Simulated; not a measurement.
## S_i (6-fold void) in MgSc2S4 (Fd-3m), charge −2

Aim: the structure, spin and electronic states of S_i (6-fold void) in MgSc2S4 (Fd-3m) with charge −2. The model is a cell of 56 host atoms with 1 S put in.

Program: an electronic-structure code. Level of theory: plane-wave PAW DFT, PBEsol; relaxation and single points of a defect supercell at fixed charge in a uniform background. Results are calculated unless marked as measured.

### 1. The starting structure

The cell holds 57 atoms: 8 Mg, 16 Sc and 33 S. Cell: a = 10.581 Å, b = 10.581 Å, c = 10.581 Å, α = 90.0°, β = 90.0°, γ = 90.0°. It derives from MgSc2S4 (space group Fd-3m). Nearest the centre at fractional (0.250, 0.250, 0.008): S57 at 0.00 Å, S49 at 2.30 Å, S29 at 2.30 Å, S25 at 2.30 Å, S53 at 2.30 Å, Sc21 at 2.34 Å, Sc17 at 2.34 Å, Mg5 at 2.56 Å. The cell carries charge −2.

Screening for the image-charge correction: ε∞ = 6.61, ε0 = 15.67, from a response run on this crystal (DFPT, PBEsol) at that run's own cell.

The cell's shortest repeat is 10.6 Å.

The run is spin-polarised, with the moment locked to 2 μB.

### 2. Geometry, PBEsol

Random displacements of about 0.05 Å break the site symmetry at the start, so that the relaxation can reach a distorted minimum if there is one. Forces are taken at one point at (¼, ¼, ¼). The cell holds 2 electrons more than the neutral one, with a uniform background that keeps it neutral on the whole. The moment is locked at 2 μB to get this spin state; other moments, where tried, are runs of their own.

qm2_M2.relax/input.yaml reads:

```yaml
crystal:
  lattice:
    - [10.58071308, 0.0, 0.0]
    - [0.0, 10.58071308, 0.0]
    - [0.0, 0.0, 10.58071308]
  atoms:
    - { symbol: Mg, position: [0.0, 0.0, 0.0] }
    - { symbol: Mg, position: [0.0, 0.5, 0.5] }
    - { symbol: Mg, position: [0.5, 0.0, 0.5] }
    - { symbol: Mg, position: [0.5, 0.5, 0.0] }
    - { symbol: Mg, position: [0.25, 0.25, 0.25] }
    - { symbol: Mg, position: [0.25, 0.75, 0.75] }
    - { symbol: Mg, position: [0.75, 0.25, 0.75] }
    - { symbol: Mg, position: [0.75, 0.75, 0.25] }
    - { symbol: Sc, position: [0.125, 0.125, 0.625] }
    - { symbol: Sc, position: [0.125, 0.625, 0.125] }
    - { symbol: Sc, position: [0.625, 0.125, 0.125] }
    - { symbol: Sc, position: [0.625, 0.625, 0.625] }
    - { symbol: Sc, position: [0.375, 0.375, 0.625] }
    - { symbol: Sc, position: [0.375, 0.875, 0.125] }
    - { symbol: Sc, position: [0.875, 0.375, 0.125] }
    - { symbol: Sc, position: [0.875, 0.875, 0.625] }
    - { symbol: Sc, position: [0.375, 0.125, 0.875] }
    - { symbol: Sc, position: [0.375, 0.625, 0.375] }
    - { symbol: Sc, position: [0.875, 0.125, 0.375] }
    - { symbol: Sc, position: [0.875, 0.625, 0.875] }
    - { symbol: Sc, position: [0.125, 0.375, 0.875] }
    - { symbol: Sc, position: [0.125, 0.875, 0.375] }
    - { symbol: Sc, position: [0.625, 0.375, 0.375] }
    - { symbol: Sc, position: [0.625, 0.875, 0.875] }
    - { symbol: S, position: [0.38308278, 0.11691722, 0.11691722] }
    - { symbol: S, position: [0.38308278, 0.61691722, 0.61691722] }
    - { symbol: S, position: [0.88308278, 0.11691722, 0.61691722] }
    - { symbol: S, position: [0.88308278, 0.61691722, 0.11691722] }
    - { symbol: S, position: [0.36691722, 0.36691722, 0.86691722] }
    - { symbol: S, position: [0.36691722, 0.86691722, 0.36691722] }
    - { symbol: S, position: [0.86691722, 0.36691722, 0.36691722] }
    - { symbol: S, position: [0.86691722, 0.86691722, 0.86691722] }
    - { symbol: S, position: [0.36691722, 0.13308278, 0.63308278] }
    - { symbol: S, position: [0.36691722, 0.63308278, 0.13308278] }
    - { symbol: S, position: [0.86691722, 0.13308278, 0.13308278] }
    - { symbol: S, position: [0.86691722, 0.63308278, 0.63308278] }
    - { symbol: S, position: [0.11691722, 0.11691722, 0.38308278] }
    - { symbol: S, position: [0.11691722, 0.61691722, 0.88308278] }
    - { symbol: S, position: [0.61691722, 0.11691722, 0.88308278] }
    - { symbol: S, position: [0.61691722, 0.61691722, 0.38308278] }
    - { symbol: S, position: [0.38308278, 0.38308278, 0.38308278] }
    - { symbol: S, position: [0.38308278, 0.88308278, 0.88308278] }
    - { symbol: S, position: [0.88308278, 0.38308278, 0.88308278] }
    - { symbol: S, position: [0.88308278, 0.88308278, 0.38308278] }
    - { symbol: S, position: [0.13308278, 0.36691722, 0.63308278] }
    - { symbol: S, position: [0.13308278, 0.86691722, 0.13308278] }
    - { symbol: S, position: [0.63308278, 0.36691722, 0.13308278] }
    - { symbol: S, position: [0.63308278, 0.86691722, 0.63308278] }
    - { symbol: S, position: [0.13308278, 0.13308278, 0.86691722] }
    - { symbol: S, position: [0.13308278, 0.63308278, 0.36691722] }
    - { symbol: S, position: [0.63308278, 0.13308278, 0.36691722] }
    - { symbol: S, position: [0.63308278, 0.63308278, 0.86691722] }
    - { symbol: S, position: [0.11691722, 0.38308278, 0.11691722] }
    - { symbol: S, position: [0.11691722, 0.88308278, 0.61691722] }
    - { symbol: S, position: [0.61691722, 0.38308278, 0.61691722] }
    - { symbol: S, position: [0.61691722, 0.88308278, 0.11691722] }
  supercell: [1, 1, 1]
  defects: [{ interstitial: { symbol: S, position: [0.25, 0.25, 0.007651] } }]
total_charge: -2
basis:
  ecutwfc: 420
  xc_grid: 2
hamiltonian:
  xc: pbesol
kpoints:
  mp_grid: { grid: [1, 1, 1], shift: [0.25, 0.25, 0.25] }
magnetization:
  spin_polarized: true
  initial_magnetization: 2
  spin_locking: { lock_magnetization: hard }
scf:
  occupations: { method: fixed }
  max_iter: 100
output:
  forces: true
  charged_corrections: { epsilon: 6.61, static_epsilon: 15.67 }
relax:
  f_tol: 0.02
  max_steps: 80
  random_displacement: { amplitude: 0.05, seed: 3835 }
checkpoint:
  write: "../qm2_M2.relax.run"
  compress: false
  write_wavefunctions: true
  write_every: 100000
```

The run is started by

```
> dft run input.yaml --threads 4 --pin off --max-ram 14131MiB --backend cpu --events-out ev --progress --plain --runs-dir out
```

Numbers of over 12 decimals in the logs are rounded to 6 here.

The log of the run:

```text
[... repeated set-up lines and file paths are left out, and long positions are rounded to six places ...]
Engine: dft, aarch64-unknown-linux-gnu
Pseudopotentials: kind: paw
Pseudopotential: Mg, paw, valence charge 10, recommended cutoff 420 eV (normal), Mg.paw
Pseudopotential: Sc, paw, valence charge 11, recommended cutoff 420 eV (normal), Sc.paw
Pseudopotential: S, paw, valence charge 6, recommended cutoff 420 eV (normal), S.paw
Functional definition: PBEsol
  exchange = pbesol_x
  correlation = pbesol_c
Crystal: 57 atoms, lattice volume = 1184.527 Å³
Basis set: ecut = 420 eV, 23031 PW (Γ), exchange–correlation on 144×144×144 points (8 copies of the dense FFT grid, shifted against one another)
Bands: 286, of which v1, the nominal top of the filled ones, is band 228 counted from 1 (227 counted from 0)
Symmetry: 1 space group operations
k-points: 1
Non-local potential: Mg, projectors of the file, l = 0: 3, l = 1: 2, l = 2: 1
Non-local potential: Sc, projectors of the file, l = 0: 3, l = 1: 2, l = 2: 3, l = 3: 1
Non-local potential: S, projectors of the file, l = 0: 2, l = 1: 2, l = 2: 2
PAW form: soft (Blöchl's): semilocal exchange-correlation on the pseudo side does not see the compensation charge
PAW frozen core: Mg, regenerated for the run's functional, and the local potential with it (the file was generated under x = pbe(κ = 0.804, μ = 0.219515), c = pbe(β = 0.066725))
PAW frozen core: Sc, regenerated for the run's functional, and the local potential with it (the file was generated under x = pbe(κ = 0.804, μ = 0.219515), c = pbe(β = 0.066725))
PAW frozen core: S, regenerated for the run's functional, and the local potential with it (the file was generated under x = pbe(κ = 0.804, μ = 0.219515), c = pbe(β = 0.066725))
PAW one-centre angular grid: Mg, 110 points (default); XC on 64 Gauss nodes
PAW one-centre angular grid: Sc, 590 points (default); XC on 64 Gauss nodes
PAW one-centre angular grid: S, 110 points (default); XC on 64 Gauss nodes
Initial density: superposition of atomic densities (chi_scale 0.1, normalization cell, long waves kept (reshape's long-wave potential 0.15 eV rms))
Starting moments: Σ|m| = 2 μB on 57 of 57 sites
Initial wavefunctions: pseudopotential atomic-orbital guess
Functional: x = pbesol(κ = 0.804, μ = 0.123457), c = pbesol(β = 0.046)
SCF iter   1: F=—  HF=-78369.951748 eV  |F-HF|=—  |Δ(HF+E_count)|=         —  Δρ=1.99e-2 (↑1.99e-2 ↓1.98e-2)  dr2=5.72e1  dr2_m=6.18e-2  M=2.000 μB ∫|m|=2.003 μB  β_m=0.30  ethr=3.10e-3  ⟨swp⟩=4.0  Hψ=1692  notcnv=0  defer=106
preconditioner: auto → Resta (q_TF=auto, 2.327 Å⁻¹)  ε∞=6.8  [insulator: Δε(μ)=0.040 eV  Ē_g=7.309 eV  n_scr=250 (ndim 8)  ℏωp=17.5 eV  f_vac=0.000  ε∞_Penn≈6.8]
spin=Collinear: Resta preconditioning applied to the charge; magnetization (m = ρ↑ − ρ↓) channel mixes plain (no charge-response kernel on spin).
SCF iter   2: F=—  HF=-78363.252378 eV  |F-HF|=—  |Δ(HF+E_count)|=    6.70e0  Δρ=1.26e-2 (↑1.17e-2 ↓1.26e-2)  dr2=1.53e1  dr2_m=3.12e-2  M=2.000 μB ∫|m|=2.006 μB  β_m=0.44  ethr=3.10e-3  ⟨swp⟩=3.5  Hψ=843  notcnv=0  defer=106
SCF iter   3: F=—  HF=-78360.793418 eV  |F-HF|=—  |Δ(HF+E_count)|=    2.46e0  Δρ=6.06e-3 (↑6.06e-3 ↓5.77e-3)  dr2=2.52e0  dr2_m=3.73e-2  M=2.000 μB ∫|m|=2.041 μB  β_m=0.59  ethr=3.10e-3  ⟨swp⟩=2.5  Hψ=817  notcnv=0  defer=108
SCF iter   4: F=—  HF=-78360.510470 eV  |F-HF|=—  |Δ(HF+E_count)|=   2.83e-1  Δρ=2.00e-3 (↑2.00e-3 ↓1.92e-3)  dr2=3.00e-1  dr2_m=1.32e-3  M=2.000 μB ∫|m|=2.099 μB  β_m=0.60  ethr=5.53e-4  ⟨swp⟩=3.5  Hψ=746  notcnv=0  defer=111
SCF iter   5: F=—  HF=-78360.505995 eV  |F-HF|=—  |Δ(HF+E_count)|=   4.47e-3  Δρ=8.41e-4 (↑8.41e-4 ↓8.24e-4)  dr2=4.89e-2  dr2_m=1.23e-4  M=2.000 μB ∫|m|=2.113 μB  β_m=0.74  ethr=6.57e-5  ⟨swp⟩=3.0  Hψ=787  notcnv=0  defer=112
SCF iter   6: F=—  HF=-78360.525774 eV  |F-HF|=—  |Δ(HF+E_count)|=   1.98e-2  Δρ=3.07e-4 (↑3.07e-4 ↓2.97e-4)  dr2=7.34e-3  dr2_m=1.95e-5  M=2.000 μB ∫|m|=2.118 μB  β_m=0.81  ethr=1.07e-5  ⟨swp⟩=3.0  Hψ=674  notcnv=0  defer=112
SCF iter   7: F=—  HF=-78360.531177 eV  |F-HF|=—  |Δ(HF+E_count)|=   5.40e-3  Δρ=1.47e-4 (↑1.47e-4 ↓1.34e-4)  dr2=1.33e-3  dr2_m=5.27e-6  M=2.000 μB ∫|m|=2.117 μB  β_m=0.86  ethr=1.61e-6  ⟨swp⟩=2.5  Hψ=871  notcnv=0  defer=112
SCF iter   8: F=—  HF=-78360.532358 eV  |F-HF|=—  |Δ(HF+E_count)|=   1.18e-3  Δρ=6.73e-5 (↑6.73e-5 ↓5.12e-5)  dr2=3.06e-4  dr2_m=2.79e-6  M=2.000 μB ∫|m|=2.116 μB  β_m=0.82  ethr=2.92e-7  ⟨swp⟩=2.0  Hψ=963  notcnv=0  defer=112
SCF iter   9: F=—  HF=-78360.532443 eV  |F-HF|=—  |Δ(HF+E_count)|=   8.54e-5  Δρ=2.54e-5 (↑2.54e-5 ↓2.13e-5)  dr2=4.22e-5  dr2_m=2.62e-7  M=2.000 μB ∫|m|=2.115 μB  β_m=0.84  ethr=6.71e-8  ⟨swp⟩=2.5  Hψ=905  notcnv=0  defer=112
SCF iter  10: F=-78360.532462 eV  HF=-78360.532462 eV  |F-HF|=1.52e-7  |Δ(HF+E_count)|=   1.83e-5  Δρ=8.96e-6 (↑8.96e-6 ↓7.97e-6)  dr2=4.87e-6  dr2_m=3.16e-8  M=2.000 μB ∫|m|=2.115 μB  ethr=2.19e-9  ⟨swp⟩=4.0  Hψ=1822  notcnv=0
SCF 1 converged in 10 iterations: F = -78360.532462 eV  dr2 = 4.87e-6
  greatest PAW one-centre occupation: 1.000 electrons in one spin orbital (limit 2), on the Mg atom at site 5 (counted from 0), in its partial waves of l = 0
relax step   1: F+E_penalty+E_count = -78360.53246181 eV  Δ(F+E_penalty+E_count) = +0.000e0 eV  max|allowed force component| = 2.613e0 eV/Å  Δτ_max = 0.0000 Å  (10 SCF iters, dr2 threshold 1.00e-5 eV, accepted)
[... the SCF cycles and remarks between the steps are left out from here to the last step ...]
relax step   2: F+E_penalty+E_count = -78362.68086910 eV  Δ(F+E_penalty+E_count) = -2.148e0 eV  max|allowed force component| = 1.349e0 eV/Å  Δτ_max = 0.1949 Å  (6 SCF iters, dr2 threshold 1.00e-4 eV, accepted)
relax step   3: F+E_penalty+E_count = -78363.57508622 eV  Δ(F+E_penalty+E_count) = -8.942e-1 eV  max|allowed force component| = 4.935e-1 eV/Å  Δτ_max = 0.1949 Å  (6 SCF iters, dr2 threshold 1.00e-4 eV, accepted)
relax step   4: F+E_penalty+E_count = -78363.89271039 eV  Δ(F+E_penalty+E_count) = -3.176e-1 eV  max|allowed force component| = 6.756e-1 eV/Å  Δτ_max = 0.2000 Å  (7 SCF iters, dr2 threshold 3.26e-5 eV, accepted)
relax step   5: F+E_penalty+E_count = -78364.08655697 eV  Δ(F+E_penalty+E_count) = -1.938e-1 eV  max|allowed force component| = 5.763e-1 eV/Å  Δτ_max = 0.1949 Å  (6 SCF iters, dr2 threshold 6.11e-5 eV, accepted)
relax step   6: F+E_penalty+E_count = -78364.27976390 eV  Δ(F+E_penalty+E_count) = -1.932e-1 eV  max|allowed force component| = 4.125e-1 eV/Å  Δτ_max = 0.1951 Å  (6 SCF iters, dr2 threshold 1.00e-4 eV, accepted)
[...]
relax step  21: F+E_penalty+E_count = -78364.94073061 eV  Δ(F+E_penalty+E_count) = -3.185e-2 eV  max|allowed force component| = 1.834e-1 eV/Å  Δτ_max = 0.0950 Å  (10 SCF iters, accepted)
relax step  22: F+E_penalty+E_count = -78364.94936111 eV  Δ(F+E_penalty+E_count) = -8.630e-3 eV  max|allowed force component| = 2.501e-1 eV/Å  Δτ_max = 0.0707 Å  (8 SCF iters, dr2 threshold 1.40e-5 eV, accepted)
relax step  23: F+E_penalty+E_count = -78364.95905136 eV  Δ(F+E_penalty+E_count) = -9.690e-3 eV  max|allowed force component| = 1.284e-1 eV/Å  Δτ_max = 0.0365 Å  (6 SCF iters, dr2 threshold 2.60e-5 eV, accepted)
relax step  24: F+E_penalty+E_count = -78364.96097959 eV  Δ(F+E_penalty+E_count) = -1.928e-3 eV  max|allowed force component| = 2.807e-2 eV/Å  Δτ_max = 0.0200 Å  (6 SCF iters, dr2 threshold 4.35e-6 eV, accepted)
relax step  25: F+E_penalty+E_count = -78364.96069868 eV  Δ(F+E_penalty+E_count) = +2.809e-4 eV  max|allowed force component| = 4.838e-2 eV/Å  Δτ_max = 0.0158 Å  (8 SCF iters, rejected (line search))
SCF iter   1: F=—  HF=-78364.960625 eV  |F-HF|=—  |Δ(HF+E_count)|=         —  Δρ=1.30e-4 (↑1.30e-4 ↓1.29e-4)  dr2=8.48e-4  dr2_m=8.34e-6  M=2.000 μB ∫|m|=2.146 μB  β_m=0.30  ethr=1.68e-6  ⟨swp⟩=5.0  Hψ=1056  notcnv=0  defer=112
SCF iter   2: F=—  HF=-78364.960544 eV  |F-HF|=—  |Δ(HF+E_count)|=   8.10e-5  Δρ=9.21e-5 (↑8.76e-5 ↓9.21e-5)  dr2=3.19e-4  dr2_m=2.48e-6  M=2.000 μB ∫|m|=2.146 μB  β_m=0.55  ethr=1.86e-7  ⟨swp⟩=2.0  Hψ=808  notcnv=0  defer=112
SCF iter   3: F=—  HF=-78364.960472 eV  |F-HF|=—  |Δ(HF+E_count)|=   7.27e-5  Δρ=2.97e-5 (↑2.97e-5 ↓2.42e-5)  dr2=4.51e-5  dr2_m=7.63e-7  M=2.000 μB ∫|m|=2.146 μB  β_m=0.56  ethr=7.00e-8  ⟨swp⟩=2.0  Hψ=730  notcnv=0  defer=106
SCF iter   4: F=—  HF=-78364.961406 eV  |F-HF|=—  |Δ(HF+E_count)|=   9.35e-4  Δρ=8.10e-6 (↑8.10e-6 ↓7.31e-6)  dr2=3.35e-6  dr2_m=4.06e-8  M=2.000 μB ∫|m|=2.146 μB  β_m=0.66  ethr=9.90e-9  ⟨swp⟩=2.0  Hψ=698  notcnv=0  defer=106
SCF iter   5: F=—  HF=-78364.961406 eV  |F-HF|=—  |Δ(HF+E_count)|=   2.71e-7  Δρ=3.74e-6 (↑3.74e-6 ↓2.78e-6)  dr2=9.11e-7  dr2_m=1.08e-8  M=2.000 μB ∫|m|=2.146 μB  β_m=0.66  ethr=7.36e-10  ⟨swp⟩=2.0  Hψ=730  notcnv=0  defer=106
iter 6 did not close the SCF: its close was put off for a magnetic moment that had not settled (scf_convergence_deferred on its scf_iter line)
SCF iter   6: F=-78364.961406 eV  HF=-78364.961406 eV  |F-HF|=6.80e-9  |Δ(HF+E_count)|=   2.72e-9  Δρ=1.21e-6 (↑1.21e-6 ↓1.09e-6)  dr2=9.47e-8  dr2_m=5.64e-10  M=2.000 μB ∫|m|=2.146 μB  β_m=0.76  ethr=2.19e-11  ⟨swp⟩=3.0  Hψ=2015  notcnv=0
SCF iter   7: F=-78364.961406 eV  HF=-78364.961406 eV  |F-HF|=6.97e-9  |Δ(HF+E_count)|=   2.28e-8  Δρ=5.39e-7 (↑5.39e-7 ↓4.20e-7)  dr2=2.02e-8  dr2_m=1.47e-10  M=2.000 μB ∫|m|=2.146 μB  ethr=2.08e-11  ⟨swp⟩=2.0  Hψ=1402  notcnv=0
SCF 26 converged in 7 iterations: F = -78364.961406 eV  dr2 = 2.02e-8
relax step  26: F+E_penalty+E_count = -78364.96140646 eV  Δ(F+E_penalty+E_count) = -4.269e-4 eV  max|allowed force component| = 5.104e-3 eV/Å  Δτ_max = 0.0064 Å  (7 SCF iters, accepted)
NSCF: frozen V_eff on 1 k-points
the band table was solved once a step of the walk had ended and its energy, with any forces and stress, was formed, with the checks that follow a solve (2453 applications of the Hamiltonian). They found nothing against the state; [...]
SCF converged after 7 iterations
Stability checked in part: among states of this total moment the steps that led to this state did not find it unstable. No probe was made; neither looks for a lower state of another moment (fixed_total_moment; see scf.lower_state_search)
Magnetization: 2.0000 μB (229.0000 up, 227.0000 down)
Absolute magnetization: 2.1468 μB (∫|ρ↑−ρ↓|, with the PAW one-centre terms)
Spin contamination: 0.0015 ħ² per cell (⟨S²⟩ above its minimum at these occupations)
Per-site moments (μB) at R_I (Å): [(0.00509355, 0.992363), (0.00711168, 0.999979), (0.0087537, 1.004855), [... 54 left out ...]
Free energy (F): -78364.961406 eV
Harris-Foulkes:  -78364.961406 eV  (|F-HF|=6.97e-9)
Internal energy: -78364.961406 eV  (E = F + TS)
E sigma→0 (E₀):  -78364.961406 eV
Fermi energy:    8.032164 (↑ 8.038687, ↓ 6.142804) eV
--- Per-component energies (eV) ---
  E_band       = -5707.404274
  E_kinetic    = 8390.861273
  E_local      = -33332.407279  (includes V_loc(G=0)·N_el)
  E_nonlocal   = 3017.167528
  E_hartree    = 11875.155856
  E_xc         = -5117.140603
  E_vxc        = -5319.259584  (∫ρ·V_xc dr)
  E_paw        = -36429.941361  (= ΣΔE_a)
  E_vpaw       = -2214.078528  (= ΣTr[D̂ρ^β])
  E_aug_tail   = 0.000190  (compensation charges beyond the density's cutoff)
  E_ewald      = -26773.236637
  E_core_change = 4.579626  (= ΣΔE_core)
  E_smearing   = -0.000000  (= −TS)
  E_closure    = -0.000000  (closes the sum)
  E_deformation_potential = -27.393361  (in the stress; not in F)
  Σ components = -78364.961406   (vs F -78364.961406, Δ=0.00e0)
--- Forces (eV/Å), atoms counted from 1 ---
  atom   1  Mg     0.00011182     0.00073936     0.00190289
  atom   2  Mg    -0.00077890     0.00036434     0.00050581
  [... 1 atom left out ...]
  atom   4  Mg     0.00031375    -0.00038083    -0.00004733
  atom   5  Mg     0.00022143    -0.00046976     0.00099209
  [... 11 atoms left out ...]
  atom  17  Sc     0.00351360    -0.00151301    -0.00189134
  [... 3 atoms left out ...]
  atom  21  Sc     0.00100033     0.00241251     0.00011617
  [... 3 atoms left out ...]
  atom  25  S     -0.00107527     0.00053406    -0.00114461
  [... 3 atoms left out ...]
  atom  29  S      0.00090979    -0.00005696    -0.00080087
  [... 19 atoms left out ...]
  atom  49  S      0.00231578    -0.00510353     0.00149966
  [... 3 atoms left out ...]
  atom  53  S     -0.00294058     0.00191828     0.00067757
  [... 3 atoms left out ...]
  atom  57  S     -0.00483370    -0.00045346    -0.00112105
  max |Σ_I F_I| component: 4.39e-5 eV/Å
--- Charged-cell corrections in eV (Makov–Payne, q = -2.000 e, ε = 15.670) ---
  F (periodic)     = -78364.961406  (uncorrected; the corrections below are reported, never added to it)
  E_corr1          = +0.492836  (monopole, q²α_M/2εL)
  F Makov-Payne    = -78364.468570  (F + E_corr1; no measured alignment; for a localised charge, not one spread in a band: unchecked)
  no potential alignment in this run, which stands beside a crystal: run the host's input off dft write-host-input, and read the two finished runs by dft place-levels (neither reads a slab, a wire or a sheet, whose cell leaves a vacuum)
--- Band table (eV) ---
  k-point 0 ↑: bands = ["-68.3297", "-68.3290", "-68.3089", "-68.3021", [... 278 left out ...] "10.3420", "10.3610", "10.3961", "10.4199"]
  k-point 0 ↓: bands = ["-68.3260", "-68.3255", "-68.3064", "-68.2983", [... 278 left out ...] "10.3866", "10.4066", "10.4422", "10.4624"]
--- Relaxed structure (26 steps of the walk, 24 accepted, 0 SCFs on fresh bases) ---
  F+E_penalty+E_count = -78364.96140646 eV   max|allowed force component| = 5.104e-3 eV/Å
  atoms:
    - { symbol: Mg, position: [-0.005911, -0.007560, 0.011295] }
    - { symbol: Mg, position: [0.004155, 0.502858, 0.500828] }
    [... 1 atom left out ...]
    - { symbol: Mg, position: [0.503975, 0.503067, -1.529996167832445e-5] }
    - { symbol: Mg, position: [0.253516, 0.255302, 0.245011] }
    [... 11 atoms left out ...]
    - { symbol: Sc, position: [0.400677, 0.130741, 0.880045] }
    [... 3 atoms left out ...]
    - { symbol: Sc, position: [0.123363, 0.361861, 0.881263] }
    [... 3 atoms left out ...]
    - { symbol: S, position: [0.395948, 0.119342, 0.124609] }
    [... 3 atoms left out ...]
    - { symbol: S, position: [0.370612, 0.371447, 0.867885] }
    [... 19 atoms left out ...]
    - { symbol: S, position: [0.036567, 0.140506, 0.825638] }
    [... 3 atoms left out ...]
    - { symbol: S, position: [0.115743, 0.393049, 0.125117] }
    [... 3 atoms left out ...]
    - { symbol: S, position: [0.179882, 0.138023, -0.032443] }
```

Elapsed: 9.9 min, on 4 threads of Arm Neoverse V2, shared host; peak memory 3.5 GiB.

Step by step (22 of 26):

```csv
step,energy less that of the first step (eV),largest force component (eV/Å)
1,0.0000,2.6126
2,-2.1484,1.3491
3,-3.0426,0.4935
5,-3.5541,0.5763
6,-3.7473,0.4125
7,-3.9259,0.2899
8,-4.0697,0.1629
9,-4.0996,0.5941
11,-4.1529,0.2964
12,-4.1745,0.5233
13,-4.2096,0.5119
14,-4.2616,0.4035
15,-4.3305,0.1386
16,-4.3446,0.1537
18,-4.3594,0.1317
19,-4.3764,0.2843
20,-4.3273,0.9386
21,-4.4083,0.1834
22,-4.4169,0.2501
24,-4.4285,0.0281
25,-4.4282,0.0484
26,-4.4289,0.0051
```

Relaxation steps 20, 25 were tried and not accepted.

The atoms that moved most (Å, from the sites as typed, ahead of the random displacement, the mean shift of all atoms taken out):

```csv
atom,dx,dy,dz,length
S57,-0.748,-1.192,-0.418,1.469
S49,-1.028,0.071,-0.431,1.117
Sc17,0.265,0.053,0.060,0.277
Sc9,-0.020,0.047,-0.213,0.219
S39,0.186,-0.001,0.033,0.189
Mg1,-0.069,-0.088,0.126,0.168
Sc21,-0.024,-0.147,0.072,0.165
S25,0.130,0.018,0.088,0.157
```

The largest force component ends at 0.0051 eV/Å, within the tolerance of 0.02 eV/Å. The energy fell by 4.43 eV, counted from the randomly displaced start.

Neighbours of S57 at the end:

```csv
atom,distance (Å)
S49,2.134
Sc17,2.514
Mg1,2.540
Sc21,2.608
S25,2.833
S53,3.244
Mg5,3.281
S29,3.359
S46,3.399
```

[end of part 1 of 2]

[Logs are printed without paths, hosts, clocks, repeated set-up lines and the standing remarks that a program may print on its own settings, such as how far it seeks lower states.]

[Hosts, paths, dates, database ids (printed as entryN), source tags and the programs' standing remarks are cut or masked in the printed files.]

[A defect's name tells the site on which it was built; relaxed atoms can leave that site.]

[For some hosts the program warned that the k-mesh of the response run may be too coarse for force constants and the static dielectric constant; such warnings are not shown here.]
